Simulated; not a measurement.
# P4Ru (P2_1/c): S_P, q = 0

Aim: the structure, spin and electronic states of S_P in P4Ru (P2_1/c) with charge 0. The model is a cell of 40 host atoms with 1 P taken out and 1 S put in.

Method: plane-wave PAW DFT, PBEsol; relaxation and single points of a defect supercell.

## 1. Set-up

The cell holds 40 atoms: 31 P, 1 S and 8 Ru. Its edges and angles: a = 10.220 Å, b = 9.100 Å, c = 10.220 Å, α = 122.6°, β = 125.8°, γ = 85.8°. It derives from P4Ru (space group P2_1/c). Nearest the centre at fractional (0.722, 0.770, 0.740): S16 at 0.00 Å, P20 at 2.18 Å, P23 at 2.19 Å, Ru36 at 2.35 Å, Ru37 at 2.36 Å, P10 at 3.06 Å, P12 at 3.06 Å, P32 at 3.22 Å.

Screening for the image-charge correction: ε∞ = principal values (17.70, 18.71, 19.61), ε0 = principal values (21.50, 23.86, 24.71), computed on the host (DFPT, PBEsol).

The cell's shortest repeat is 9.1 Å.

The run is spin-polarised, with the moment locked to 1 μB.

## 2. Geometry, PBEsol

The atoms start from small random displacements. Forces are taken at the zone centre alone. The electron count is odd, so at least one spin is unpaired; this run locks the moment at 1 μB.

Contents of q0_M1.relax/input.yaml:

```yaml
crystal:
  lattice:
    - [-5.82470185, 4.6579834, 6.98691031]
    - [3.49999302, -4.6579834, 6.99059165]
    - [5.82470185, 4.6579834, -6.98691031]
  atoms:
    - { symbol: P, position: [0.03016616, 0.01976749, 0.7980737] }
    - { symbol: P, position: [0.03016616, 0.51976749, 0.2980737] }
    - { symbol: P, position: [0.53016616, 0.01976749, 0.2980737] }
    - { symbol: P, position: [0.53016616, 0.51976749, 0.7980737] }
    - { symbol: P, position: [0.27830621, 0.23023251, 0.26039866] }
    - { symbol: P, position: [0.27830621, 0.73023251, 0.76039866] }
    - { symbol: P, position: [0.77830621, 0.23023251, 0.76039866] }
    - { symbol: P, position: [0.77830621, 0.73023251, 0.26039866] }
    - { symbol: P, position: [0.46983384, 0.48023251, 0.2019263] }
    - { symbol: P, position: [0.46983384, 0.98023251, 0.7019263] }
    - { symbol: P, position: [0.96983384, 0.48023251, 0.7019263] }
    - { symbol: P, position: [0.96983384, 0.98023251, 0.2019263] }
    - { symbol: P, position: [0.22169379, 0.26976749, 0.73960134] }
    - { symbol: P, position: [0.22169379, 0.76976749, 0.23960134] }
    - { symbol: P, position: [0.72169379, 0.26976749, 0.23960134] }
    - { symbol: P, position: [0.72169379, 0.76976749, 0.73960134] }
    - { symbol: P, position: [0.13012767, 0.26726427, 0.48503912] }
    - { symbol: P, position: [0.13012767, 0.76726427, 0.98503912] }
    - { symbol: P, position: [0.63012767, 0.26726427, 0.98503912] }
    - { symbol: P, position: [0.63012767, 0.76726427, 0.48503912] }
    - { symbol: P, position: [0.21777485, 0.48273573, 0.1128634] }
    - { symbol: P, position: [0.21777485, 0.98273573, 0.6128634] }
    - { symbol: P, position: [0.71777485, 0.48273573, 0.6128634] }
    - { symbol: P, position: [0.71777485, 0.98273573, 0.1128634] }
    - { symbol: P, position: [0.36987233, 0.23273573, 0.51496088] }
    - { symbol: P, position: [0.36987233, 0.73273573, 0.01496088] }
    - { symbol: P, position: [0.86987233, 0.23273573, 0.01496088] }
    - { symbol: P, position: [0.86987233, 0.73273573, 0.51496088] }
    - { symbol: P, position: [0.28222515, 0.01726427, 0.8871366] }
    - { symbol: P, position: [0.28222515, 0.51726427, 0.3871366] }
    - { symbol: P, position: [0.78222515, 0.01726427, 0.3871366] }
    - { symbol: P, position: [0.78222515, 0.51726427, 0.8871366] }
    - { symbol: Ru, position: [0.0, 0.25, 0.75] }
    - { symbol: Ru, position: [0.0, 0.75, 0.25] }
    - { symbol: Ru, position: [0.5, 0.25, 0.25] }
    - { symbol: Ru, position: [0.5, 0.75, 0.75] }
    - { symbol: Ru, position: [0.0, 0.0, 0.0] }
    - { symbol: Ru, position: [0.0, 0.5, 0.5] }
    - { symbol: Ru, position: [0.5, 0.0, 0.5] }
    - { symbol: Ru, position: [0.5, 0.5, 0.0] }
  supercell: [1, 1, 1]
  defects: [{ substitution: { at: 15, symbol: S } }]
basis:
  ecutwfc: 420
  xc_grid: 2
hamiltonian:
  xc: pbesol
kpoints:
  mp_grid: { grid: [1, 1, 1] }
magnetization:
  spin_polarized: true
  initial_magnetization: 1
  spin_locking: { lock_magnetization: hard }
scf:
  occupations: { method: fixed }
  max_iter: 100
output:
  forces: true
  charged_corrections:
    epsilon: [[18.16, 0.0, 0.5], [0.0, 19.61, 0.0], [0.5, 0.0, 18.25]]
    static_epsilon: [[23.64, 0.0, 0.68], [0.0, 24.71, 0.0], [0.68, 0.0, 21.72]]
relax:
  f_tol: 0.01
  max_steps: 80
  random_displacement: { seed: 6644 }
checkpoint:
  write: "../q0_M1.relax.run"
  compress: false
  write_wavefunctions: true
  write_every: 100000
```

Started as:

```
> dft run input.yaml --threads 2 --pin off --max-ram 3768MiB --backend cpu --events-out ev --progress --plain --runs-dir out
```

Numbers of over 12 decimals in the logs are rounded to 6 here.

Log:

```text
[... repeated set-up lines and file paths are left out, and long positions are rounded to six places ...]
Engine: dft, aarch64-unknown-linux-gnu
Pseudopotentials: kind: paw
Pseudopotential: P, paw, valence charge 5, recommended cutoff 420 eV (normal), P.paw
Pseudopotential: S, paw, valence charge 6, recommended cutoff 420 eV (normal), S.paw
Pseudopotential: Ru, paw, valence charge 16, recommended cutoff 420 eV (normal), Ru.paw
Functional definition: PBEsol
  exchange = pbesol_x
  correlation = pbesol_c
Crystal: 40 atoms, lattice volume = 607.143 Å³
Basis set: ecut = 420 eV, 11855 PW (Γ), exchange–correlation on 144×128×144 points (8 copies of the dense FFT grid, shifted against one another)
Bands: 185, of which v1, the nominal top of the filled ones, is band 145 counted from 1 (144 counted from 0)
Symmetry: 1 space group operations
k-points: 1
Non-local potential: P, projectors of the file, l = 0: 2, l = 1: 2, l = 2: 2
Non-local potential: S, projectors of the file, l = 0: 2, l = 1: 2, l = 2: 2
Non-local potential: Ru, projectors of the file, l = 0: 3, l = 1: 2, l = 2: 2, l = 3: 1
PAW form: soft (Blöchl's): semilocal exchange-correlation on the pseudo side does not see the compensation charge
PAW frozen core: P, regenerated for the run's functional, and the local potential with it (the file was generated under x = pbe(κ = 0.804, μ = 0.219515), c = pbe(β = 0.066725))
PAW frozen core: S, regenerated for the run's functional, and the local potential with it (the file was generated under x = pbe(κ = 0.804, μ = 0.219515), c = pbe(β = 0.066725))
PAW frozen core: Ru, regenerated for the run's functional, and the local potential with it (the file was generated under x = pbe(κ = 0.804, μ = 0.219515), c = pbe(β = 0.066725))
PAW one-centre angular grid: P, 110 points (default); XC on 64 Gauss nodes
PAW one-centre angular grid: S, 110 points (default); XC on 64 Gauss nodes
PAW one-centre angular grid: Ru, 590 points (default); XC on 64 Gauss nodes
Initial density: superposition of atomic densities (chi_scale 0.1, normalization cell, long waves kept (reshape's long-wave potential 0.08 eV rms))
Starting moments: Σ|m| = 1 μB on 40 of 40 sites
Initial wavefunctions: pseudopotential atomic-orbital guess
Functional: x = pbesol(κ = 0.804, μ = 0.123457), c = pbesol(β = 0.046)
SCF iter   1: F=—  HF=-70382.594238 eV  |F-HF|=—  |Δ(HF+E_count)|=         —  Δρ=3.84e-2 (↑3.84e-2 ↓3.79e-2)  dr2=3.43e1  dr2_m=8.83e-3  M=1.000 μB ∫|m|=1.007 μB  β_m=0.30  ethr=3.10e-3  ⟨swp⟩=6.0  Hψ=1252  notcnv=0  defer=72
preconditioner: auto → Resta (q_TF=auto, 2.411 Å⁻¹)  ε∞=7.8  [insulator: Δε(μ)=0.599 eV  Ē_g=8.698 eV  n_scr=138 (ndim 8)  ℏωp=22.6 eV  f_vac=0.000  ε∞_Penn≈7.8]
spin=Collinear: Resta preconditioning applied to the charge; magnetization (m = ρ↑ − ρ↓) channel mixes plain (no charge-response kernel on spin).
SCF iter   2: F=—  HF=-70377.631163 eV  |F-HF|=—  |Δ(HF+E_count)|=    4.96e0  Δρ=2.34e-2 (↑2.32e-2 ↓2.34e-2)  dr2=1.03e1  dr2_m=5.13e-3  M=1.000 μB ∫|m|=1.023 μB  β_m=0.43  ethr=3.10e-3  ⟨swp⟩=3.0  Hψ=527  notcnv=0  defer=73
SCF iter   3: F=—  HF=-70375.451202 eV  |F-HF|=—  |Δ(HF+E_count)|=    2.18e0  Δρ=1.14e-2 (↑1.14e-2 ↓1.14e-2)  dr2=2.44e0  dr2_m=1.77e-3  M=1.000 μB ∫|m|=1.072 μB  β_m=0.55  ethr=3.10e-3  ⟨swp⟩=3.0  Hψ=504  notcnv=0  defer=72
SCF iter   4: F=—  HF=-70374.863572 eV  |F-HF|=—  |Δ(HF+E_count)|=   5.88e-1  Δρ=3.95e-3 (↑3.95e-3 ↓3.89e-3)  dr2=6.80e-1  dr2_m=2.71e-4  M=1.000 μB ∫|m|=1.136 μB  β_m=0.50  ethr=8.43e-4  ⟨swp⟩=4.0  Hψ=686  notcnv=0  defer=76
SCF iter   5: F=—  HF=-70374.799416 eV  |F-HF|=—  |Δ(HF+E_count)|=   6.42e-2  Δρ=1.53e-3 (↑1.53e-3 ↓1.53e-3)  dr2=7.54e-2  dr2_m=8.48e-5  M=1.000 μB ∫|m|=1.145 μB  β_m=0.57  ethr=2.35e-4  ⟨swp⟩=3.0  Hψ=429  notcnv=0  defer=77
SCF iter   6: F=—  HF=-70374.794214 eV  |F-HF|=—  |Δ(HF+E_count)|=   5.20e-3  Δρ=5.64e-4 (↑5.62e-4 ↓5.64e-4)  dr2=7.99e-3  dr2_m=7.93e-6  M=1.000 μB ∫|m|=1.155 μB  β_m=0.73  ethr=2.61e-5  ⟨swp⟩=3.0  Hψ=470  notcnv=0  defer=77
SCF iter   7: F=—  HF=-70374.796158 eV  |F-HF|=—  |Δ(HF+E_count)|=   1.94e-3  Δρ=5.28e-4 (↑5.28e-4 ↓5.21e-4)  dr2=1.33e-2  dr2_m=1.59e-6  M=1.000 μB ∫|m|=1.160 μB  β_m=0.58  ethr=2.76e-6  ⟨swp⟩=2.5  Hψ=546  notcnv=0  defer=77
SCF iter   8: F=—  HF=-70374.795045 eV  |F-HF|=—  |Δ(HF+E_count)|=   1.11e-3  Δρ=7.97e-5 (↑7.97e-5 ↓7.95e-5)  dr2=1.38e-4  dr2_m=7.62e-8  M=1.000 μB ∫|m|=1.161 μB  β_m=0.72  ethr=2.76e-6  ⟨swp⟩=2.5  Hψ=544  notcnv=0  defer=77
SCF iter   9: F=—  HF=-70374.795614 eV  |F-HF|=—  |Δ(HF+E_count)|=   5.69e-4  Δρ=3.92e-5 (↑3.92e-5 ↓3.89e-5)  dr2=6.77e-5  dr2_m=2.01e-8  M=1.000 μB ∫|m|=1.162 μB  β_m=0.64  ethr=4.78e-8  ⟨swp⟩=2.5  Hψ=658  notcnv=0  defer=77
SCF iter  10: F=—  HF=-70374.795611 eV  |F-HF|=—  |Δ(HF+E_count)|=   3.06e-6  Δρ=2.46e-5 (↑2.46e-5 ↓2.42e-5)  dr2=2.35e-5  dr2_m=5.99e-9  M=1.000 μB ∫|m|=1.162 μB  β_m=0.56  ethr=2.34e-8  ⟨swp⟩=2.0  Hψ=444  notcnv=0  defer=77
SCF iter  11: F=-70374.795608 eV  HF=-70374.795609 eV  |F-HF|=1.39e-6  |Δ(HF+E_count)|=   1.63e-6  Δρ=7.90e-6 (↑7.90e-6 ↓7.83e-6)  dr2=2.09e-6  dr2_m=1.16e-9  M=1.000 μB ∫|m|=1.162 μB  ethr=8.65e-10  ⟨swp⟩=3.0  Hψ=1257  notcnv=0
SCF 1 converged in 11 iterations: F = -70374.795608 eV  dr2 = 2.09e-6
  greatest PAW one-centre occupation: 0.999 electrons in one spin orbital (limit 2), on the Ru atom at site 36 (counted from 0), in its partial waves of l = 0
relax step   1: F+E_penalty+E_count = -70374.79560796 eV  Δ(F+E_penalty+E_count) = +0.000e0 eV  max|allowed force component| = 1.897e0 eV/Å  Δτ_max = 0.0000 Å  (11 SCF iters, dr2 threshold 2.50e-6 eV, accepted)
[... the SCF cycles and remarks between the steps are left out from here to the last step ...]
relax step   2: F+E_penalty+E_count = -70375.93134773 eV  Δ(F+E_penalty+E_count) = -1.136e0 eV  max|allowed force component| = 7.290e-1 eV/Å  Δτ_max = 0.1787 Å  (8 SCF iters, dr2 threshold 1.00e-4 eV, accepted)
relax step   3: F+E_penalty+E_count = -70376.33263026 eV  Δ(F+E_penalty+E_count) = -4.013e-1 eV  max|allowed force component| = 2.039e-1 eV/Å  Δτ_max = 0.0845 Å  (7 SCF iters, dr2 threshold 3.32e-5 eV, accepted)
relax step   4: F+E_penalty+E_count = -70376.34242567 eV  Δ(F+E_penalty+E_count) = -9.795e-3 eV  max|allowed force component| = 1.405e-1 eV/Å  Δτ_max = 0.0408 Å  (7 SCF iters, dr2 threshold 3.25e-6 eV, accepted)
relax step   5: F+E_penalty+E_count = -70376.35305590 eV  Δ(F+E_penalty+E_count) = -1.063e-2 eV  max|allowed force component| = 1.181e-1 eV/Å  Δτ_max = 0.0206 Å  (7 SCF iters, dr2 threshold 1.54e-6 eV, accepted)
[...]
SCF iter   7: F=—  HF=-70376.354872 eV  |F-HF|=—  |Δ(HF+E_count)|=   1.27e-8  Δρ=1.53e-6 (↑1.46e-6 ↓1.53e-6)  dr2=1.03e-7  dr2_m=3.12e-10  M=1.000 μB ∫|m|=1.148 μB  β_m=0.56  ethr=2.76e-11  ⟨swp⟩=2.0  Hψ=551  notcnv=0  defer=77
SCF iter   8: F=-70376.354872 eV  HF=-70376.354872 eV  |F-HF|=3.64e-10  |Δ(HF+E_count)|=   9.56e-9  Δρ=3.13e-7 (↑3.13e-7 ↓3.12e-7)  dr2=2.06e-9  dr2_m=5.01e-11  M=1.000 μB ∫|m|=1.148 μB  ethr=2.76e-11  ⟨swp⟩=2.0  Hψ=1089  notcnv=0
SCF 8 converged in 8 iterations: F = -70376.354872 eV  dr2 = 2.06e-9
relax step   8: F+E_penalty+E_count = -70376.35487202 eV  Δ(F+E_penalty+E_count) = -1.460e-4 eV  max|allowed force component| = 7.562e-3 eV/Å  Δτ_max = 0.0026 Å  (8 SCF iters, accepted)
NSCF: frozen V_eff on 1 k-points
the band table was solved once a step of the walk had ended and its energy, with any forces and stress, was formed, with the checks that follow a solve (1759 applications of the Hamiltonian). They found nothing against the state; [...]
SCF converged after 8 iterations
Stability checked in part: among states of this total moment the steps that led to this state did not find it unstable. No probe was made; neither looks for a lower state of another moment (fixed_total_moment; see scf.lower_state_search)
Magnetization: 1.0000 μB (145.0000 up, 144.0000 down)
Absolute magnetization: 1.1538 μB (∫|ρ↑−ρ↓|, with the PAW one-centre terms)
Spin contamination: 0.0010 ħ² per cell (⟨S²⟩ above its minimum at these occupations)
Per-site moments (μB) at R_I (Å): [(0.00682556, 0.898262), (0.00798728, 0.894996), (0.00850278, 0.897219), [... 37 left out ...]
Free energy (F): -70376.354872 eV
Harris-Foulkes:  -70376.354872 eV  (|F-HF|=3.64e-10)
Internal energy: -70376.354872 eV  (E = F + TS)
E sigma→0 (E₀):  -70376.354872 eV
Fermi energy:    12.469615 (↑ 12.469615, ↓ 11.882994) eV
--- Per-component energies (eV) ---
  E_band       = -994.541490
  E_kinetic    = 6482.471213
  E_local      = -19262.553018  (includes V_loc(G=0)·N_el)
  E_nonlocal   = 3829.777224
  E_hartree    = 6954.454844
  E_xc         = -3542.161552
  E_vxc        = -3930.405991  (∫ρ·V_xc dr)
  E_paw        = -44958.747503  (= ΣΔE_a)
  E_vpaw       = -2022.739427  (= ΣTr[D̂ρ^β])
  E_aug_tail   = -0.001464  (compensation charges beyond the density's cutoff)
  E_ewald      = -19883.111911
  E_core_change = 3.517295  (= ΣΔE_core)
  E_smearing   = -0.000000  (= −TS)
  E_closure    = 0.000000  (closes the sum)
  Σ components = -70376.354872   (vs F -70376.354872, Δ=0.00e0)
--- Forces (eV/Å), atoms counted from 1 ---
  atom   1  P     -0.00383882    -0.00217983     0.00027772
  atom   2  P      0.00205179     0.00015933     0.00013496
  atom   3  P     -0.00232178    -0.00300509     0.00154373
  atom   4  P      0.00074466     0.00661180     0.00065682
  atom   5  P     -0.00259346     0.00231380    -0.00159027
  atom   6  P     -0.00173038     0.00154966     0.00094054
  atom   7  P      0.00156204     0.00080724    -0.00196170
  atom   8  P     -0.00007020    -0.00121316     0.00199998
  atom   9  P     -0.00328860     0.00183640     0.00091996
  atom  10  P     -0.00128927    -0.00224299    -0.00021436
  atom  11  P      0.00309566     0.00033253     0.00204935
  atom  12  P     -0.00190817    -0.00336541    -0.00127059
  atom  13  P      0.00000488    -0.00222753     0.00213644
  atom  14  P     -0.00068820    -0.00243962    -0.00399740
  atom  15  P     -0.00195297    -0.00018600    -0.00006432
  atom  16  S      0.00566561    -0.00062298     0.00360202
  atom  17  P     -0.00095262     0.00079386     0.00107106
  atom  18  P      0.00178384    -0.00123407     0.00123353
  atom  19  P     -0.00105089     0.00359452     0.00031100
  atom  20  P     -0.00055064    -0.00005458     0.00344567
  atom  21  P      0.00179802    -0.00008161     0.00299748
  atom  22  P      0.00249353     0.00268141    -0.00154581
  atom  23  P     -0.00756146     0.00428294    -0.00354518
  atom  24  P      0.00078178     0.00313526    -0.00229665
  atom  25  P     -0.00026859    -0.00127432    -0.00070438
  atom  26  P     -0.00186730     0.00298898     0.00007513
  atom  27  P      0.00001867    -0.00068351     0.00151717
  atom  28  P      0.00458157     0.00515216    -0.00681991
  atom  29  P     -0.00007008    -0.00205712    -0.00072794
  atom  30  P     -0.00191475    -0.00379307     0.00055551
  atom  31  P     -0.00138729     0.00103337     0.00026918
  atom  32  P      0.00176735    -0.00295511     0.00272460
  atom  33  Ru    -0.00187895    -0.00043675    -0.00049835
  atom  34  Ru     0.00280320     0.00045947    -0.00048072
  atom  35  Ru     0.00054626    -0.00111067    -0.00021246
  atom  36  Ru    -0.00018227    -0.00115770     0.00412839
  atom  37  Ru     0.00672699    -0.00691552    -0.00563134
  atom  38  Ru    -0.00338529     0.00167365     0.00355558
  atom  39  Ru     0.00438449    -0.00058880    -0.00340044
  atom  40  Ru    -0.00004802     0.00041598    -0.00118554
  max |Σ_I F_I| component: 1.04e-5 eV/Å
--- Band table (eV) ---
  k-point 0 ↑: bands = ["-60.3804", "-60.3735", "-60.3703", "-60.3323", [... 177 left out ...] "16.2277", "16.2688", "16.3577", "16.3798"]
  k-point 0 ↓: bands = ["-60.3826", "-60.3746", "-60.3727", "-60.3288", [... 177 left out ...] "16.2627", "16.3093", "16.3937", "16.4170"]
--- Relaxed structure (8 steps of the walk, 8 accepted, 0 SCFs on fresh bases) ---
  F+E_penalty+E_count = -70376.35487202 eV   max|allowed force component| = 7.562e-3 eV/Å
  atoms:
    - { symbol: P, position: [0.035265, 0.021579, 0.800867] }
    - { symbol: P, position: [0.033414, 0.520715, 0.299910] }
    - { symbol: P, position: [0.533747, 0.020019, 0.300442] }
    - { symbol: P, position: [0.531614, 0.519332, 0.798624] }
    - { symbol: P, position: [0.276285, 0.227875, 0.261150] }
    - { symbol: P, position: [0.281304, 0.729779, 0.763183] }
    - { symbol: P, position: [0.778493, 0.230347, 0.765024] }
    - { symbol: P, position: [0.778992, 0.729256, 0.264792] }
    - { symbol: P, position: [0.463620, 0.478550, 0.199246] }
    - { symbol: P, position: [0.464423, 0.980117, 0.700269] }
    - { symbol: P, position: [0.967400, 0.481642, 0.701108] }
    - { symbol: P, position: [0.963516, 0.977516, 0.198068] }
    - { symbol: P, position: [0.219010, 0.270134, 0.736251] }
    - { symbol: P, position: [0.219697, 0.770402, 0.236350] }
    - { symbol: P, position: [0.720984, 0.271452, 0.237803] }
    - { symbol: S, position: [0.717615, 0.762899, 0.726562] }
    - { symbol: P, position: [0.124638, 0.263632, 0.478503] }
    - { symbol: P, position: [0.127270, 0.766724, 0.981100] }
    - { symbol: P, position: [0.624998, 0.265288, 0.979906] }
    - { symbol: P, position: [0.623989, 0.765345, 0.471833] }
    - { symbol: P, position: [0.212145, 0.484339, 0.110228] }
    - { symbol: P, position: [0.212391, 0.983623, 0.610081] }
    - { symbol: P, position: [0.713581, 0.479041, 0.607829] }
    - { symbol: P, position: [0.712809, 0.984859, 0.111324] }
    - { symbol: P, position: [0.370879, 0.233030, 0.519119] }
    - { symbol: P, position: [0.373940, 0.735114, 0.020168] }
    - { symbol: P, position: [0.872012, 0.235448, 0.021629] }
    - { symbol: P, position: [0.876610, 0.734851, 0.523017] }
    - { symbol: P, position: [0.286805, 0.015592, 0.888329] }
    - { symbol: P, position: [0.283666, 0.514519, 0.387058] }
    - { symbol: P, position: [0.785345, 0.014675, 0.389597] }
    - { symbol: P, position: [0.784563, 0.516175, 0.890698] }
    - { symbol: Ru, position: [-0.001365, 0.250590, 0.749965] }
    - { symbol: Ru, position: [-0.000982, 0.749078, 0.248840] }
    - { symbol: Ru, position: [0.500184, 0.252414, 0.253403] }
    - { symbol: Ru, position: [0.498009, 0.748430, 0.748951] }
    - { symbol: Ru, position: [0.000275, 0.000259, -4.777708719295545e-5] }
    - { symbol: Ru, position: [0.002596, 0.500294, 0.501297] }
    - { symbol: Ru, position: [0.499138, -0.001704, 0.500013] }
    - { symbol: Ru, position: [0.498600, 0.499819, -0.000532] }
```

It took 1.8 min on 2 threads of Arm Neoverse V2, shared host; peak memory 1 GiB.

The steps of the relaxation:

| step | energy less that of the first step (eV) | largest force component (eV/Å) |
| --- | --- | --- |
| 1 | 0.0000 | 1.8966 |
| 2 | -1.1357 | 0.7290 |
| 3 | -1.5370 | 0.2039 |
| 4 | -1.5468 | 0.1405 |
| 5 | -1.5574 | 0.1181 |
| 6 | -1.5588 | 0.0221 |
| 7 | -1.5591 | 0.0110 |
| 8 | -1.5593 | 0.0076 |

The atoms that moved most (Å, from the sites as typed, ahead of the random displacement, the mean shift of all atoms taken out):

```
atom      dx      dy      dz  length
 P20  -0.049  -0.077   0.041   0.100
 S16  -0.077  -0.044   0.020   0.091
 P28   0.014   0.063   0.011   0.066
 P29  -0.026   0.039   0.017   0.050
 P27   0.035   0.032  -0.007   0.048
 P21   0.022  -0.042  -0.004   0.048
  P1  -0.008   0.032   0.034   0.048
  P8   0.018   0.032  -0.027   0.046
```

The relaxed structure:

```xyz
40
Lattice="-5.8247 4.6580 6.9869 3.5000 -4.6580 6.9906 5.8247 4.6580 -6.9869" Properties=species:S:1:pos:R:3 pbc="T T T"
P     4.5349    3.7942   -5.1983
P     3.3748   -0.8729    1.7781
P    -1.2889    3.7924    1.7700
P     3.3729    3.7772    1.7649
P     0.7094    1.4419    1.6987
P     5.3610    1.4659    1.7347
P     0.7278    6.1167    1.7044
P    -0.4427    1.4651    8.6906
P     0.1350    0.8585    5.1925
P     4.8041    0.8598    5.2038
P     0.1347    5.5284    5.2275
P    -1.0372    0.8574   12.1815
P     3.9582    3.1913   -1.7255
P     2.7934   -1.4643    5.2692
P    -1.8643    3.2016    5.2736
S     2.7223    3.1734    5.2706
P     2.9839    1.5814   -0.6295
P     7.6568    1.5914   -0.6058
P     2.9957    6.2399   -0.6252
P     1.7924    1.5394    6.4133
P     1.1016   -0.7544    4.0979
P     5.7591   -0.7506    4.0975
P     1.0607    3.9237    4.0877
P    -0.0565   -0.7487   11.0873
P     1.6791    3.0601    0.5933
P     0.5123   -1.5884    7.6107
P    -4.1292    3.0659    7.5875
P     0.5124    3.0965    7.6076
P     3.5583    5.4011   -4.0938
P     2.4030    0.7276    2.8744
P    -2.2537    5.4045    2.8676
P     2.4248    5.3990    2.8668
Ru    5.2533    2.3197   -3.4977
Ru    4.0769   -2.3347    3.4910
Ru   -0.5540    2.3345    3.4888
Ru    4.0812    2.3221    3.4787
Ru   -0.0010   -0.0002    0.0041
Ru    4.6558    0.0168    0.0130
Ru   -0.0009    4.6620   -0.0180
Ru   -1.1579   -0.0082    6.9814
```

The largest force component ends at 0.0076 eV/Å, within the tolerance of 0.01 eV/Å. The energy fell by 1.56 eV, counted from the randomly displaced start.

Neighbours of S16 at the end:

```csv
atom,distance (Å)
P23,2.173
P20,2.200
Ru37,2.404
Ru36,2.405
P10,3.113
P12,3.123
P28,3.217
P32,3.289
P24,3.345
```

(Continued in part 2 of 3.)

[Logs are printed without paths, hosts, clocks, repeated set-up lines and the standing remarks that a program may print on its own settings, such as how far it seeks lower states.]

[Hosts, paths, dates, database ids (printed as entryN), source tags and the programs' standing remarks are cut or masked in the printed files.]

[A defect's name tells the site on which it was built; relaxed atoms can leave that site.]

[For some hosts the program warned that the k-mesh of the response run may be too coarse for force constants and the static dielectric constant; such warnings are not shown here.]
